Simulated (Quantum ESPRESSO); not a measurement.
# How the k mesh moves the magnetism of FePt3 (Isoferroplatinum), part 2 of 2

Two starts of FePt3 (Isoferroplatinum) are run at each rung of the k mesh.

Quantum ESPRESSO 7.5; LDA; plane waves with GBRV 1.5 LDA potentials, no spin-orbit coupling (settings of the first rung).

So far, largest spin moment in the atom's sphere (μB): step 2 (rung 1, start ferro +) 2.92; step 3 (rung 1, start antiferro q=(0,1/2,1/2) +-) 3.13; step 4 (rung 2, start ferro +) 3.2; step 5 (rung 2, start antiferro q=(0,1/2,1/2) +-) 3.23; step 6 (rung 3, start ferro +) 3.16.

## (7) Rung 3, start antiferro q=(0,1/2,1/2) +-

pw.in reads:

```
&CONTROL
  calculation = 'scf'
  prefix = 'pwscf'
  outdir = './tmp'
  pseudo_dir = './pseudo'
  disk_io = 'nowf'
/
&SYSTEM
  ibrav = 0
  celldm(1) = 8
  nat = 8
  ntyp = 3
  ecutwfc = 40
  ecutrho = 280
  nbnd = 79
  occupations = 'smearing'
  smearing = 'fd'
  degauss = 0.00999582
  nspin = 2
  starting_magnetization(1) = 0.175
  starting_magnetization(2) = -0.175
  starting_magnetization(3) = 0
/
&ELECTRONS
  conv_thr = 1.6d-08
  electron_maxstep = 150
  mixing_beta = 0.3
/
ATOMIC_SPECIES
Fe1    55.8450 fe_lda_v1.5.uspp.F.UPF
Fe2    55.8450 fe_lda_v1.5.uspp.F.UPF
Pt    195.0840 pt_lda_v1.4.uspp.F.UPF
CELL_PARAMETERS alat
   0.9127377181942    0.0000000000000    0.0000000000000
   0.0000000000000    1.8254754363885    0.0000000000000
   0.0000000000000    0.9127377181942    0.9127377181942
ATOMIC_POSITIONS crystal
Fe1     0.0000000000    0.0000000000    0.0000000000
Fe2     0.0000000000    0.5000000000    0.0000000000
Pt      0.0000000000    0.0000000000    0.5000000000
Pt      0.0000000000    0.5000000000    0.5000000000
Pt      0.5000000000    0.7500000000    0.5000000000
Pt      0.5000000000    0.2500000000    0.5000000000
Pt      0.5000000000    0.2500000000    0.0000000000
Pt      0.5000000000    0.7500000000    0.0000000000
K_POINTS automatic
6 3 6 0 0 0
```

Run with:

```sh
> OMP_NUM_THREADS=1 mpirun -n 2 pw.x -nk 2 -in pw.in > pw.out
```

Log:

```text
     [... lines left out ...]
Program PWSCF v.7.5 starts
     [... lines left out ...]
     number of atoms/cell      =            8
     [... lines left out ...]
     number of electrons       =       128.00
     number of Kohn-Sham states=           79
     kinetic-energy cutoff     =      40.0000  Ry
     charge density cutoff     =     280.0000  Ry
     scf convergence threshold =      1.6E-08
     [... lines left out ...]
     16 Sym. Ops., with inversion, found
     [... lines left out ...]
     number of k points=    24  Fermi-Dirac smearing, width (Ry)=  0.0100
     [... lines left out ...]
     iteration # 18     ecut=    40.00 Ry     beta= 0.30
     [... lines left out ...]
     Magnetic moment per site  (integrated on atomic sphere of radius R)
     atom   1 (R=0.266)  charge= 14.7823  magn=  3.1673
     atom   2 (R=0.266)  charge= 14.7823  magn= -3.1673
     atom   3 (R=0.266)  charge= 13.9701  magn=  0.0000
     atom   4 (R=0.266)  charge= 13.9701  magn=  0.0000
     atom   5 (R=0.266)  charge= 13.9651  magn=  0.0000
     atom   6 (R=0.266)  charge= 13.9651  magn=  0.0000
     atom   7 (R=0.266)  charge= 13.9651  magn=  0.0000
     atom   8 (R=0.266)  charge= 13.9651  magn=  0.0000
     [... lines left out ...]
     the Fermi energy is    21.1523 ev
!    total energy              =   -1765.55448432 Ry
     estimated scf accuracy    <          7.7E-09 Ry
     smearing contrib. (-TS)   =      -0.03505381 Ry
     [... lines left out ...]
     total magnetization       =     0.00 Bohr mag/cell
     absolute magnetization    =     6.83 Bohr mag/cell
     convergence has been achieved in  18 iterations
```

The job ended after 4.4 min (2 MPI ranks of Arm Neoverse V1, shared host; peak memory 0.59 GiB).

Read from the output:

```
magnetization  : 0 μB
final state    : antiferromagnetic
largest moment : 3.167 μB
```

## (8) Rung 5, start ferro +

pw.in reads:

```
&CONTROL
  calculation = 'scf'
  prefix = 'pwscf'
  outdir = './tmp'
  pseudo_dir = './pseudo'
  disk_io = 'nowf'
/
&SYSTEM
  ibrav = 0
  celldm(1) = 8
  nat = 4
  ntyp = 2
  ecutwfc = 40
  ecutrho = 280
  nbnd = 43
  occupations = 'smearing'
  smearing = 'fd'
  degauss = 0.00999582
  nspin = 2
  starting_magnetization(1) = 0.175
  starting_magnetization(2) = 0
/
&ELECTRONS
  conv_thr = 8d-09
  electron_maxstep = 150
  mixing_beta = 0.3
/
ATOMIC_SPECIES
Fe     55.8450 fe_lda_v1.5.uspp.F.UPF
Pt    195.0840 pt_lda_v1.4.uspp.F.UPF
CELL_PARAMETERS alat
   0.9127377181942    0.0000000000000    0.0000000000000
   0.0000000000000    0.9127377181942    0.0000000000000
   0.0000000000000    0.0000000000000    0.9127377181942
ATOMIC_POSITIONS crystal
Fe      0.0000000000    0.0000000000    0.0000000000
Pt      0.0000000000    0.5000000000    0.5000000000
Pt      0.5000000000    0.0000000000    0.5000000000
Pt      0.5000000000    0.5000000000    0.0000000000
K_POINTS automatic
10 10 10 0 0 0
```

Log:

```text
     [... lines left out ...]
Program PWSCF v.7.5 starts
     [... lines left out ...]
     number of atoms/cell      =            4
     [... lines left out ...]
     number of electrons       =        64.00
     number of Kohn-Sham states=           43
     kinetic-energy cutoff     =      40.0000  Ry
     charge density cutoff     =     280.0000  Ry
     scf convergence threshold =      8.0E-09
     [... lines left out ...]
     48 Sym. Ops., with inversion, found
     [... lines left out ...]
     number of k points=    56  Fermi-Dirac smearing, width (Ry)=  0.0100
     [... lines left out ...]
     iteration # 16     ecut=    40.00 Ry     beta= 0.30
     [... lines left out ...]
     Magnetic moment per site  (integrated on atomic sphere of radius R)
     atom   1 (R=0.266)  charge= 14.7844  magn=  3.1374
     atom   2 (R=0.266)  charge= 13.9689  magn=  0.2980
     atom   3 (R=0.266)  charge= 13.9689  magn=  0.2980
     atom   4 (R=0.266)  charge= 13.9689  magn=  0.2980
     [... lines left out ...]
     the Fermi energy is    21.1786 ev
!    total energy              =    -882.77290708 Ry
     estimated scf accuracy    <          6.7E-09 Ry
     smearing contrib. (-TS)   =      -0.01919621 Ry
     [... lines left out ...]
     total magnetization       =     4.02 Bohr mag/cell
     absolute magnetization    =     4.14 Bohr mag/cell
     convergence has been achieved in  16 iterations
```

Elapsed: 94 s, on 2 MPI ranks; peak memory 0.35 GiB; 3.1 min of CPU time.

This step gave:

- magnetization: 4.016 μB
- final state: ferromagnetic
- largest moment: 3.137 μB

## (9) Rung 5, start antiferro q=(0,1/2,1/2) +-

pw.in reads:

```
&CONTROL
  calculation = 'scf'
  prefix = 'pwscf'
  outdir = './tmp'
  pseudo_dir = './pseudo'
  disk_io = 'nowf'
/
&SYSTEM
  ibrav = 0
  celldm(1) = 8
  nat = 8
  ntyp = 3
  ecutwfc = 40
  ecutrho = 280
  nbnd = 79
  occupations = 'smearing'
  smearing = 'fd'
  degauss = 0.00999582
  nspin = 2
  starting_magnetization(1) = 0.175
  starting_magnetization(2) = -0.175
  starting_magnetization(3) = 0
/
&ELECTRONS
  conv_thr = 1.6d-08
  electron_maxstep = 150
  mixing_beta = 0.3
/
ATOMIC_SPECIES
Fe1    55.8450 fe_lda_v1.5.uspp.F.UPF
Fe2    55.8450 fe_lda_v1.5.uspp.F.UPF
Pt    195.0840 pt_lda_v1.4.uspp.F.UPF
CELL_PARAMETERS alat
   0.9127377181942    0.0000000000000    0.0000000000000
   0.0000000000000    1.8254754363885    0.0000000000000
   0.0000000000000    0.9127377181942    0.9127377181942
ATOMIC_POSITIONS crystal
Fe1     0.0000000000    0.0000000000    0.0000000000
Fe2     0.0000000000    0.5000000000    0.0000000000
Pt      0.0000000000    0.0000000000    0.5000000000
Pt      0.0000000000    0.5000000000    0.5000000000
Pt      0.5000000000    0.7500000000    0.5000000000
Pt      0.5000000000    0.2500000000    0.5000000000
Pt      0.5000000000    0.2500000000    0.0000000000
Pt      0.5000000000    0.7500000000    0.0000000000
K_POINTS automatic
10 5 10 0 0 0
```

Log:

```text
     [... lines left out ...]
Program PWSCF v.7.5 starts
     [... lines left out ...]
     number of atoms/cell      =            8
     [... lines left out ...]
     number of electrons       =       128.00
     number of Kohn-Sham states=           79
     kinetic-energy cutoff     =      40.0000  Ry
     charge density cutoff     =     280.0000  Ry
     scf convergence threshold =      1.6E-08
     [... lines left out ...]
     16 Sym. Ops., with inversion, found
     [... lines left out ...]
     number of k points=    72  Fermi-Dirac smearing, width (Ry)=  0.0100
     [... lines left out ...]
     iteration # 19     ecut=    40.00 Ry     beta= 0.30
     [... lines left out ...]
     Magnetic moment per site  (integrated on atomic sphere of radius R)
     atom   1 (R=0.266)  charge= 14.7828  magn=  3.1638
     atom   2 (R=0.266)  charge= 14.7827  magn= -3.1637
     atom   3 (R=0.266)  charge= 13.9697  magn=  0.0000
     atom   4 (R=0.266)  charge= 13.9697  magn=  0.0000
     atom   5 (R=0.266)  charge= 13.9647  magn=  0.0000
     atom   6 (R=0.266)  charge= 13.9647  magn=  0.0000
     atom   7 (R=0.266)  charge= 13.9647  magn=  0.0000
     atom   8 (R=0.266)  charge= 13.9647  magn=  0.0000
     [... lines left out ...]
     the Fermi energy is    21.1500 ev
!    total energy              =   -1765.55671911 Ry
     estimated scf accuracy    <       0.00000002 Ry
     smearing contrib. (-TS)   =      -0.03291417 Ry
     [... lines left out ...]
     total magnetization       =     0.00 Bohr mag/cell
     absolute magnetization    =     6.82 Bohr mag/cell
     convergence has been achieved in  19 iterations
```

The job ended after 13 min (2 MPI ranks; peak memory 0.96 GiB).

Numbers from this step:

* magnetization: 0 μB
* final state: antiferromagnetic
* largest moment: 3.164 μB

## (10) The rungs together

Ladder, by row:

| rung | mesh | state from the first start | state from the second start | second less first (meV a seeded atom) | moment, first (μB) | moment, second (μB) | CPU time (s) |
| --- | --- | --- | --- | --- | --- | --- | --- |
| 1 | 2x2x2 | ferromagnetic | antiferromagnetic | -297 | 2.917 | 3.129 | 170.6 |
| 2 | 4x4x4 | ferromagnetic | antiferromagnetic | -45.05 | 3.2 | 3.229 | 342.3 |
| 3 | 6x6x6 | ferromagnetic | antiferromagnetic | -82.63 | 3.156 | 3.167 | 615.8 |
| 5 | 10x10x10 | ferromagnetic | antiferromagnetic | -74.18 | 3.137 | 3.164 | 1788 |

## (11) Results

```json
{
  "range of the largest moment, first start": "2.92 to 3.20 μB; second start 3.13 to 3.23 μB",
  "range of CPU time": "2.8 min to 30 min",
  "range of the energy difference": "-297 to -45.0 meV a seeded atom"
}
```

Only the last rung can serve as the reference, and the rung before it still differs from it in state, moments or energy, so convergence is not shown. Energies are free energies at an electronic temperature of 1580 K, which lowers moments and differences where the moments are itinerant.

[Logs and program files are shortened in this print: banners, set-up blocks, solver, clock and traceback lines can be left out without a mark of their own.]

[Logs are printed without paths, hosts, clocks, repeated set-up lines and the standing remarks that a program may print on its own settings, such as how far it seeks lower states.]

[Hosts, paths, dates, database ids (printed as entryN), source tags and the programs' standing remarks are cut or masked in the printed files.]

[Where a cell is said to come from a database of computed structures, the database is the Materials Project.]
